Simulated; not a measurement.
## Gd2In: parallel and opposed starts

Aim: find out whether Gd2In carries moments, and which collinear order costs least.

Main program and level: unnamed code; PBEsol with U = 6 eV on Gd f; plane-wave spin-polarised DFT, collinear, default PAW files, self-consistent single point.

## (1) The structure

It takes space group P6_3/mmc (No. 194, hexagonal). The conventional cell has a = 5.413 Å, b = 5.413 Å, c = 6.756 Å, α = 90.00°, β = 90.00°, γ = 120.00°. Nearest to Gd lie 5 In at 3.13 to 3.38 Å and 6 Gd at 3.55 Å. Nearest to Gd lie 8 Gd at 3.38 to 3.55 Å and 6 In at 3.55 Å. Nearest to In lie 11 Gd at 3.13 to 3.55 Å. Farther neighbours are not listed.

## (2) Start 1: ferro ++++

The first start has every moment pointing the same way.

input.yaml

```yaml
crystal:
  lattice:
    - [5.413, 0.0, 0.0]
    - [-2.7065, 4.6877955107, 0.0]
    - [0.0, 0.0, 6.756]
  atoms:
    - { symbol: Gd, position: [0.3333333333, 0.6666666667, 0.75], spin: 7.0 }
    - { symbol: Gd, position: [0.6666666667, 0.3333333333, 0.25], spin: 7.0 }
    - { symbol: Gd, position: [0.0, 0.0, 0.0], spin: 7.0 }
    - { symbol: Gd, position: [0.0, 0.0, 0.5], spin: 7.0 }
    - { symbol: In, position: [0.3333333333, 0.6666666667, 0.25] }
    - { symbol: In, position: [0.6666666667, 0.3333333333, 0.75] }
magnetization:
  spin_polarized: true
kpoints:
  mp_grid: { grid: [8, 8, 6] }
hamiltonian:
  xc: pbesol
  hubbard: { sites: [{ species: Gd, l: f, u_eff: 6.0 }] }
scf:
  occupations: { method: fermi_dirac, width: 0.05 }
  lower_state_search: "off"
checkpoint:
  write: ground.run
  compress: false
  write_wavefunctions: false
  write_every: 100000
```

Command:

```bash
$ dft run input.yaml --threads 4 --pin off --max-ram 8192MiB --backend cpu --events-out ev --progress --plain --runs-dir out
```

Numbers of over 12 decimals in the logs are rounded to 6 here.

The program printed:

```text
Gd: projections on atomic orbitals take those of the free atom [Kr 4d10] 4f7 5s2 5p6 5d1 6s2, of charge +0.00 (hamiltonian.pseudopotentials.projection_atoms); the dataset's partial waves leave at most 2.5e-4 of an orbital's norm unspanned inside its sphere
In: projections on atomic orbitals take those of the free atom [Kr] 4d10 5s2 5p1, of charge +0.00 (hamiltonian.pseudopotentials.projection_atoms); the dataset's partial waves leave at most 3.8e-6 of an orbital's norm unspanned inside its sphere
Engine: dft, aarch64-unknown-linux-gnu
Pseudopotentials: kind: paw
Pseudopotential: Gd, paw, valence charge 18, recommended cutoff 420 eV (normal), Gd.paw
Pseudopotential: In, paw, valence charge 13, recommended cutoff 420 eV (normal), In.paw
Functional definition: PBEsol
  exchange = pbesol_x
  correlation = pbesol_c
Crystal: 6 atoms, lattice volume = 171.434 Å³
Basis set: ecut = 420 eV, 3389 PW (Γ)
Bands: 76, of which v1, the nominal top of the filled ones, is band 49 counted from 1 (48 counted from 0)
Symmetry: 24 space group operations
Space group: P63/mmc (ITA 194), of the structure as read, at distance tolerance 5.6e-5 Å
Magnetic group: BNS 194.263 (UNI 1493), of the structure as read, at distance tolerance 5.6e-5 Å
k-points: 40 of 384
Non-local potential: Gd, projectors of the file, l = 0: 3, l = 1: 2, l = 2: 2, l = 3: 3
Non-local potential: In, projectors of the file, l = 0: 2, l = 1: 2, l = 2: 2, l = 3: 2
PAW form: soft (Blöchl's): semilocal exchange-correlation on the pseudo side does not see the compensation charge
PAW frozen core: Gd, regenerated for the run's functional, and the local potential with it (the file was generated under x = pbe(κ = 0.804, μ = 0.219515), c = pbe(β = 0.066725))
PAW frozen core: In, regenerated for the run's functional, and the local potential with it (the file was generated under x = pbe(κ = 0.804, μ = 0.219515), c = pbe(β = 0.066725))
PAW one-centre angular grid: Gd, 590 points (default); XC on 64 Gauss nodes
PAW one-centre angular grid: In, 590 points (default); XC on 64 Gauss nodes
Initial density: superposition of atomic densities (chi_scale 0.1, normalization cell, long waves kept (reshape's long-wave potential 0.00 eV rms))
Starting moments: Σ|m| = 28 μB on 4 of 6 sites
Initial wavefunctions: pseudopotential atomic-orbital guess
Functional: x = pbesol(κ = 0.804, μ = 0.123457), c = pbesol(β = 0.046)
SCF iter   1: F=—  HF=-47954.619271 eV  |F-HF|=—  |Δ(HF+E_count)|=         —  Δρ=2.60e-1 (↑2.17e-1 ↓2.60e-1)  dr2=4.77e0  dr2_m=8.91e1  M=32.730 μB ∫|m|=32.763 μB  β_m=1.00  ethr=3.10e-3  ⟨swp⟩=5.8  Hψ=20655  notcnv=0  defer=8
preconditioner: auto → Kerker (q_TF=auto, 2.485 Å⁻¹)  [metal: Δε(μ)=0.008 eV  Ē_g=13.303 eV  σ=0.050 eV  W_gap=0.04  n_scr=40 (ndim 8)  ℏωp=26.9 eV  f_vac=0.000  D(μ)=7.70/eV (n_scr^D=72)]
spin=Collinear: Kerker preconditioning applied to the charge; magnetization (m = ρ↑ − ρ↓) channel mixes plain (no charge-response kernel on spin).
SCF iter   2: F=—  HF=-47937.865640 eV  |F-HF|=—  |Δ(HF+E_count)|=    1.68e1  Δρ=3.26e-2 (↑1.17e-2 ↓3.26e-2)  dr2=2.09e0  dr2_m=4.65e-1  M=31.693 μB ∫|m|=31.798 μB  β_m=0.30  ethr=3.10e-3  ⟨swp⟩=2.5  Hψ=13840  notcnv=0  defer=450
SCF iter   3: F=—  HF=-47952.968194 eV  |F-HF|=—  |Δ(HF+E_count)|=    1.51e1  Δρ=1.65e-2 (↑1.65e-2 ↓1.61e-2)  dr2=1.22e-1  dr2_m=3.74e-1  M=31.226 μB ∫|m|=31.391 μB  β_m=0.30  ethr=2.13e-3  ⟨swp⟩=2.6  Hψ=12326  notcnv=0  defer=458
SCF iter   4: F=—  HF=-47959.092376 eV  |F-HF|=—  |Δ(HF+E_count)|=    6.12e0  Δρ=1.01e-2 (↑1.01e-2 ↓1.00e-2)  dr2=5.27e-2  dr2_m=1.47e-1  M=30.977 μB ∫|m|=31.175 μB  β_m=0.30  ethr=1.25e-4  ⟨swp⟩=3.5  Hψ=15343  notcnv=0  defer=446
SCF iter   5: F=—  HF=-47962.000896 eV  |F-HF|=—  |Δ(HF+E_count)|=    2.91e0  Δρ=7.23e-3 (↑7.23e-3 ↓6.13e-3)  dr2=2.61e-2  dr2_m=6.73e-2  M=30.824 μB ∫|m|=31.043 μB  β_m=0.30  ethr=5.38e-5  ⟨swp⟩=3.3  Hψ=13526  notcnv=0  defer=443
SCF iter   6: F=—  HF=-47963.372027 eV  |F-HF|=—  |Δ(HF+E_count)|=    1.37e0  Δρ=6.00e-3 (↑6.00e-3 ↓3.76e-3)  dr2=7.72e-3  dr2_m=3.63e-2  M=30.773 μB ∫|m|=30.994 μB  β_m=0.30  ethr=2.66e-5  ⟨swp⟩=3.1  Hψ=12964  notcnv=0  defer=443
SCF iter   7: F=—  HF=-47964.060340 eV  |F-HF|=—  |Δ(HF+E_count)|=   6.88e-1  Δρ=3.91e-3 (↑3.91e-3 ↓2.60e-3)  dr2=4.33e-3  dr2_m=1.58e-2  M=30.704 μB ∫|m|=30.931 μB  β_m=0.30  ethr=7.88e-6  ⟨swp⟩=2.7  Hψ=12790  notcnv=0  defer=441
SCF iter   8: F=—  HF=-47964.403237 eV  |F-HF|=—  |Δ(HF+E_count)|=   3.43e-1  Δρ=2.43e-3 (↑1.66e-3 ↓2.43e-3)  dr2=2.40e-3  dr2_m=5.97e-3  M=30.662 μB ∫|m|=30.891 μB  β_m=0.30  ethr=4.42e-6  ⟨swp⟩=3.0  Hψ=12619  notcnv=0  defer=442
SCF iter   9: F=—  HF=-47964.574565 eV  |F-HF|=—  |Δ(HF+E_count)|=   1.71e-1  Δρ=1.78e-3 (↑1.78e-3 ↓1.56e-3)  dr2=4.15e-4  dr2_m=4.32e-3  M=30.622 μB ∫|m|=30.856 μB  β_m=0.30  ethr=2.45e-6  ⟨swp⟩=2.2  Hψ=11184  notcnv=0  defer=443
Mixer restart at iter 9: flushing history
spin-set hold released at iteration 9 (site moments contracting): the magnetisation degrees of freedom join the quasi-Newton model from the next iteration; the mixer history was flushed
SCF iter  10: F=—  HF=-47964.659444 eV  |F-HF|=—  |Δ(HF+E_count)|=   8.49e-2  Δρ=1.25e-3 (↑1.25e-3 ↓1.11e-3)  dr2=3.63e-4  dr2_m=2.14e-3  M=30.591 μB ∫|m|=30.828 μB  β_m=0.65  ethr=4.23e-7  ⟨swp⟩=2.5  Hψ=11979  notcnv=0  defer=445
SCF iter  11: F=—  HF=-47964.745042 eV  |F-HF|=—  |Δ(HF+E_count)|=   8.56e-2  Δρ=3.49e-4 (↑3.49e-4 ↓2.16e-4)  dr2=2.37e-4  dr2_m=1.08e-4  M=30.510 μB ∫|m|=30.754 μB  β_m=0.82  ethr=3.70e-7  ⟨swp⟩=2.8  Hψ=13048  notcnv=0  defer=445
SCF iter  12: F=—  HF=-47964.745124 eV  |F-HF|=—  |Δ(HF+E_count)|=   8.18e-5  Δρ=9.20e-5 (↑9.20e-5 ↓7.40e-5)  dr2=4.71e-5  dr2_m=6.39e-6  M=30.503 μB ∫|m|=30.746 μB  β_m=0.91  ethr=2.41e-7  ⟨swp⟩=2.9  Hψ=9217  notcnv=0  defer=445
SCF iter  13: F=—  HF=-47964.745355 eV  |F-HF|=—  |Δ(HF+E_count)|=   2.31e-4  Δρ=3.81e-5 (↑3.81e-5 ↓2.12e-5)  dr2=7.70e-6  dr2_m=2.78e-7  M=30.499 μB ∫|m|=30.741 μB  β_m=0.75  ethr=4.80e-8  ⟨swp⟩=2.0  Hψ=7713  notcnv=0  defer=445
SCF iter  14: F=—  HF=-47964.745349 eV  |F-HF|=—  |Δ(HF+E_count)|=   6.45e-6  Δρ=1.69e-5 (↑1.69e-5 ↓1.33e-5)  dr2=1.35e-6  dr2_m=1.52e-7  M=30.500 μB ∫|m|=30.741 μB  β_m=0.88  ethr=7.86e-9  ⟨swp⟩=2.0  Hψ=9583  notcnv=0  defer=445
SCF iter  15: F=-47964.745349 eV  HF=-47964.745349 eV  |F-HF|=8.68e-9  |Δ(HF+E_count)|=   2.06e-7  Δρ=3.42e-6 (↑2.04e-6 ↓3.42e-6)  dr2=3.35e-8  dr2_m=4.65e-9  M=30.500 μB ∫|m|=30.741 μB  ethr=1.02e-10  ⟨swp⟩=2.4  Hψ=19344  notcnv=0
SCF 1 converged in 15 iterations: F = -47964.745349 eV  dr2 = 3.35e-8
  greatest PAW one-centre occupation: 0.999 electrons in one spin orbital (limit 2), on the Gd atom at site 3 (counted from 0), in its partial waves of l = 0
SCF converged after 15 iterations
Magnetization: 30.4997 μB (64.2499 up, 33.7501 down)
Absolute magnetization: 30.7399 μB (∫|ρ↑−ρ↓|, with the PAW one-centre terms)
Spin contamination: 0.0732 ħ² per cell (⟨S²⟩ above its minimum at these occupations)
Per-site moments (μB) at R_I (Å): [(7.250523, 1.289144), (7.250523, 1.289144), (7.446403, 1.393425), (7.446403, 1.393425), (-0.046130, 1.289144), (-0.046130, 1.289144)]
Free energy (F): -47964.745349 eV
Harris-Foulkes:  -47964.745349 eV  (|F-HF|=8.68e-9)
Internal energy: -47964.698798 eV  (E = F + TS)
E sigma→0 (E₀):  -47964.722074 eV
Entropy (-TS):   -0.046551 eV (-7.758 meV/atom)
Fermi energy:    12.394426 eV
--- Per-component energies (eV) ---
  E_band       = -192.610716
  E_kinetic    = 2109.314136
  E_local      = -10250.651203  (includes V_loc(G=0)·N_el)
  E_nonlocal   = 1885.584337
  E_hartree    = 4189.057648
  E_xc         = -1358.528708
  E_vxc        = -1215.803229  (∫ρ·V_xc dr)
  E_hubbard    = 0.167437  (on-site DFT+U / exact-exchange correction)
  E_vhub       = -83.741980  (the Hubbard potential's part of the band-sum identity)
  E_paw        = -33545.536223  (= ΣΔE_a)
  E_vpaw       = -1015.423504  (= ΣTr[D̂ρ^β])
  E_aug_tail   = 0.000051  (compensation charges beyond the density's cutoff)
  E_ewald      = -10997.222761
  E_core_change = 3.116488  (= ΣΔE_core)
  E_smearing   = -0.046551  (= −TS)
  E_closure    = 0.000000  (closes the sum)
  Σ components = -47964.745349   (vs F -47964.745349, Δ=0.00e0)
Occupation matrices written to <dir>
```

The job ended after 31 s (4 threads of Arm Neoverse V1, shared host; peak memory 1.3 GiB).

Reading the cycles: dr2 is the Hartree energy of the density residual (eV), the measure of convergence; HF is the Harris–Foulkes estimate of the energy, which meets the free energy F at convergence.

Site moment by atom:

```csv
atom,site moment (μB)
Gd1,7.25
Gd2,7.25
Gd3,7.45
Gd4,7.45
In5,-0.05
In6,-0.05
```

The run ends ferromagnetic, with moments up to 7.45 μB.

## (3) Start 2: antiferro ++−−

Now an order with opposed moments, at the same cutoff and smearing.

input.yaml, the sections that differ from step 2:

```yaml
crystal:
  lattice:
    - [5.413, 0.0, 0.0]
    - [-2.7065, 4.6877955107, 0.0]
    - [0.0, 0.0, 6.756]
  atoms:
    - { symbol: Gd, position: [0.3333333333, 0.6666666667, 0.75], spin: 7.0 }
    - { symbol: Gd, position: [0.6666666667, 0.3333333333, 0.25], spin: 7.0 }
    - { symbol: Gd, position: [0.0, 0.0, 0.0], spin: -7.0 }
    - { symbol: Gd, position: [0.0, 0.0, 0.5], spin: -7.0 }
    - { symbol: In, position: [0.3333333333, 0.6666666667, 0.25] }
    - { symbol: In, position: [0.6666666667, 0.3333333333, 0.75] }
output:
  write_density: true
  write_potential: true
  elf: true
  volumetric_format: npy
# magnetization, kpoints, hamiltonian, scf, checkpoint: as in step 2
```

The program printed:

```text
[...]
Crystal: 6 atoms, lattice volume = 171.434 Å³
Basis set: ecut = 420 eV, 3389 PW (Γ)
Bands: 76, of which v1, the nominal top of the filled ones, is band 49 counted from 1 (48 counted from 0)
Symmetry: 24 space group operations
[...]
k-points: 40 of 384
[...]
Starting moments: Σ|m| = 28 μB on 4 of 6 sites
Starting magnetic order: compensated ferrimagnet; no operation exchanges its spin sublattices
[...]
SCF iter   1: F=—  HF=-47954.511794 eV  |F-HF|=—  |Δ(HF+E_count)|=         —  Δρ=2.40e-1 (↑2.40e-1 ↓2.40e-1)  dr2=4.41e0  dr2_m=8.92e1  M=-0.711 μB ∫|m|=30.545 μB  β_m=1.00  ethr=3.10e-3  ⟨swp⟩=5.5  Hψ=21802  notcnv=0  defer=128
[...]
SCF iter  18: F=-47964.470187 eV  HF=-47964.470187 eV  |F-HF|=2.60e-9  |Δ(HF+E_count)|=   5.28e-7  Δρ=1.72e-6 (↑1.72e-6 ↓1.26e-6)  dr2=8.40e-9  dr2_m=2.19e-9  M=-1.147 μB ∫|m|=29.721 μB  ethr=1.02e-10  ⟨swp⟩=12.6  Hψ=34801  notcnv=0
SCF 1 converged in 18 iterations: F = -47964.470187 eV  dr2 = 8.40e-9
[...]
SCF converged after 18 iterations
Magnetization: -1.1470 μB (48.4265 up, 49.5735 down)
Absolute magnetization: 29.7236 μB (∫|ρ↑−ρ↓|, with the PAW one-centre terms)
[...]
Per-site moments (μB) at R_I (Å): [(7.064104, 1.289144), (7.064104, 1.289144), (-7.407182, 1.393425), (-7.407182, 1.393425), (0.00939287, 1.289144), (0.00939287, 1.289144)]
Free energy (F): -47964.470187 eV
[...]
Internal energy: -47964.412295 eV  (E = F + TS)
E sigma→0 (E₀):  -47964.441241 eV
Entropy (-TS):   -0.057892 eV (-9.649 meV/atom)
Fermi energy:    12.558464 eV
[...]
--- Band table (eV; the first three rows and the last of 80) ---
  k-point 0 ↑: bands = [... 45 lower, 11.8761, 11.8761, 12.0229, 12.1550, 12.1550, 12.9926, 12.9926, 14.4432, ... 23 higher]
  k-point 1 ↑: bands = [... 45 lower, 11.5945, 11.5945, 12.1152, 12.4185, 12.4185, 12.9544, 12.9544, 13.9088, ... 23 higher]
  k-point 2 ↑: bands = [... 45 lower, 11.2514, 11.2514, 11.9045, 12.6847, 12.6847, 12.8887, 12.8887, 13.5289, ... 23 higher]
  k-point 39 ↓: bands = [... 45 lower, 10.7105, 11.5968, 11.5968, 12.8751, 12.8751, 12.9380, 12.9380, 13.3586, ... 23 higher]
Occupation matrices written to <dir>
```

Wall time 34 s (4 threads); peak memory 1.4 GiB.

Site moment by atom:

```csv
atom,site moment (μB)
Gd1,7.06
Gd2,7.06
Gd3,-7.41
Gd4,-7.41
In5,0.01
In6,0.01
```

The run ends ferrimagnetic, with moments up to 7.41 μB, 45.9 meV an atom above the first run in free energy.

Spin density in the ac plane at fractional y = 0.333, with atoms of Gd and In within 0.2 Å of it.

Values in e/Å³, 18 rows by 15 columns, each cell a mean:
```
 0  0  0  0  0  0  0  0  0  0  0  0  0  0  0
 0  0  0  0  0  0  0  0  0  0  0  0  0  0  0
 0  0  0  0  0  0  0  0  0  0  0  0  0  0  0
 0  0  0  0  0  0  0  0  0  0  0  0  0  0  0
 0  0  0  0  0  0  0  0  0  0  0  0  0  0  0
 0  0  0  0  0  0  0  0  0  0  0  0  0  0  0
 0  0  0  0  0  0  0  0  0  0  0  0  0  0  0
 0  0  0  0  0  0  0  0  0  0  0  0  0  0  0
 0  0  0  0  0  0  0  0  0  0  0  0  0  0  0
 0  0  0  0  0  0  0  0  0  0  0  0  0  0  0
 0  0  0  0  0  0  0  0  0  0  0  0  0  0  0
 0  0  0  0  0  0  0  0  0  1  2  1  0  0  0
 0  0  0  0  0  0  0  0  1  7  9  4  0  0  0
 0  0  0  0  0  0  0  0  2  9 12  5  1  0  0
 0  0  0  0  0  0  0  0  1  3  5  2  0  0  0
 0  0  0  0  0  0  0  0  0  0  0  0  0  0  0
 0  0  0  0  0  0  0  0  0  0  0  0  0  0  0
 0  0  0  0  0  0  0  0  0  0  0  0  0  0  0
```
Columns run along a (5.4 Å), rows up along c (6.8 Å). Atoms in or near the plane, at fractional coordinates: Gd at (0.67, 0.25), In at (0.67, 0.75).

Valence density in the ac plane at fractional y = 0.333, with atoms of Gd and In within 0.2 Å of it. It is the smooth field of the valence electrons, not physical close to the nuclei.

Values in e/Å³, 18 rows by 15 columns, each cell a mean:
```
 0  0  0  0  0  0  0  0  0  0  0  0  0  0  0
 0  0  0  0  0  0  0  0  0  0  0  0  0  0  0
 0  0  0  0  0  0  0  0  1  2  3  2  1  0  0
 0  0  0  0  0  0  0  0  2  7  8  4  1  0  0
 0  0  0  0  0  0  0  1  3  8 10  5  1  0  0
 0  0  0  0  0  0  0  0  1  4  5  3  1  0  0
 0  0  0  0  0  0  0  0  0  1  1  1  0  0  0
 0  0  0  0  0  0  0  0  0  0  0  0  0  0  0
 0  0  0  0  0  0  0  0  0  0  0  0  0  0  0
 0  0  0  0  0  0  0  0  0  0  0  0  0  0  0
 0  0  0  0  0  0  0  0  0  1  1  0  0  0  0
 0  0  0  0  0  0  0  0  1  3  4  2  1  0  0
 0  0  0  0  0  0  0  1  3  9 10  6  2  0  0
 0  0  0  0  0  0  0  1  4 10 12  7  2  0  0
 0  0  0  0  0  0  0  0  2  6  7  4  1  0  0
 0  0  0  0  0  0  0  0  1  1  2  1  0  0  0
 0  0  0  0  0  0  0  0  0  0  0  0  0  0  0
 0  0  0  0  0  0  0  0  0  0  0  0  0  0  0
```
Columns run along a (5.4 Å), rows up along c (6.8 Å). Atoms in or near the plane, at fractional coordinates: Gd at (0.67, 0.25), In at (0.67, 0.75).

ELF in the ac plane at fractional y = 0.333, with atoms of Gd and In within 0.2 Å of it. It is the smooth field of the valence electrons, not physical close to the nuclei.

Ten even steps from '_' (0.00) to '@' (0.81), each cell a mean:
```
::......::--++++++======++++==
--......::==++==--------==++++
==::....--==++----::::::--==++
==::::::--++==--::____..----++
==::::::--++==--::______::--++
==::..::--++++--::..__::--==++
--::....::==++==----------++++
::......::--++++==----==++++==
::......::--==++====--========
::::....::----::..........::--
------------::..::++++==....::
==++++++++--..::##@@@@@@++..::
++********==..++@@%%##@@%%--::
++********==::**@@##++@@%%--::
++**++++++==..==@@@@@@@@##::::
==========--....++%%%%**--..::
--::::::----::....::::::....--
::......::--==----::::::------
```
Columns run along a (5.4 Å), rows up along c (6.8 Å). Atoms in or near the plane, at fractional coordinates: Gd at (0.67, 0.25), In at (0.67, 0.75).

## (4) Order 3, typed as antiferro q=(0,1/2,1/2) +−+−+−+−

Wavevectors q are in fractions of the reciprocal vectors of the first cell as typed.

The cell is doubled to 12 atoms to hold this order.

input.yaml, the sections that differ from step 3:

```yaml
crystal:
  lattice:
    - [5.413, 0.0, 0.0]
    - [-5.413, 9.3755910214, 0.0]
    - [-2.7065, 4.6877955107, 6.756]
  atoms:
    - { symbol: Gd, position: [0.3333333333, 0.9583333334, 0.75], spin: 7.0 }
    - { symbol: Gd, position: [0.3333333333, 0.4583333333, 0.75], spin: -7.0 }
    - { symbol: Gd, position: [0.6666666667, 0.0416666666, 0.25], spin: 7.0 }
    - { symbol: Gd, position: [0.6666666667, 0.5416666666, 0.25], spin: -7.0 }
    - { symbol: Gd, position: [0.0, 0.0, 0.0], spin: 7.0 }
    - { symbol: Gd, position: [0.0, 0.5, 0.0], spin: -7.0 }
    - { symbol: Gd, position: [0.0, 0.75, 0.5], spin: 7.0 }
    - { symbol: Gd, position: [0.0, 0.25, 0.5], spin: -7.0 }
    - { symbol: In, position: [0.3333333333, 0.2083333333, 0.25] }
    - { symbol: In, position: [0.3333333333, 0.7083333333, 0.25] }
    - { symbol: In, position: [0.6666666667, 0.7916666666, 0.75] }
    - { symbol: In, position: [0.6666666667, 0.2916666666, 0.75] }
kpoints:
  mp_grid: { grid: [10, 5, 10] }
# magnetization, hamiltonian, scf, checkpoint: as in step 3
# output: removed
```

The program printed:

```text
Gd: projections on atomic orbitals take those of the free atom [Kr 4d10] 4f7 5s2 5p6 5d1 6s2, of charge +0.00 (hamiltonian.pseudopotentials.projection_atoms); the dataset's partial waves leave at most 2.5e-4 of an orbital's norm unspanned inside its sphere
In: projections on atomic orbitals take those of the free atom [Kr] 4d10 5s2 5p1, of charge +0.00 (hamiltonian.pseudopotentials.projection_atoms); the dataset's partial waves leave at most 3.8e-6 of an orbital's norm unspanned inside its sphere
Engine: dft, aarch64-unknown-linux-gnu
Pseudopotentials: kind: paw
[...]
iter 1 solved again at ethr=4.56e-3 eV; its pass at ethr=1.00e-1 eV (dr2=8.94e0 eV) is discarded
SCF iter   1: F=—  HF=-95909.306285 eV  |F-HF|=—  |Δ(HF+E_count)|=         —  Δρ=2.40e-1 (↑2.40e-1 ↓2.40e-1)  dr2=8.72e0  dr2_m=1.78e2  M=0.000 μB ∫|m|=63.363 μB  β_m=1.00  ethr=4.56e-3  ⟨swp⟩=5.0  Hψ=211245  notcnv=0
preconditioner: auto → Kerker (q_TF=auto, 2.485 Å⁻¹)  [metal: Δε(μ)=0.002 eV  Ē_g=13.231 eV  σ=0.050 eV  W_gap=0.01  n_scr=92 (ndim 8)  ℏωp=26.9 eV  f_vac=0.000  D(μ)=13.90/eV (n_scr^D=114)]
spin=Collinear: Kerker preconditioning applied to the charge; magnetization (m = ρ↑ − ρ↓) channel mixes plain (no charge-response kernel on spin).
```

The job ended after 6.5 min (4 threads; peak memory 7.8 GiB).

The run was cut off at its time limit.

[end of part 1 of 2]

[Logs and program files are shortened in this print: banners, set-up blocks, solver, clock and traceback lines can be left out without a mark of their own.]

[Logs are printed without paths, hosts, clocks, repeated set-up lines and the standing remarks that a program may print on its own settings, such as how far it seeks lower states.]

[Hosts, paths, dates, database ids (printed as entryN), source tags and the programs' standing remarks are cut or masked in the printed files.]

[Where a cell is said to come from a database of computed structures, the database is the Materials Project.]
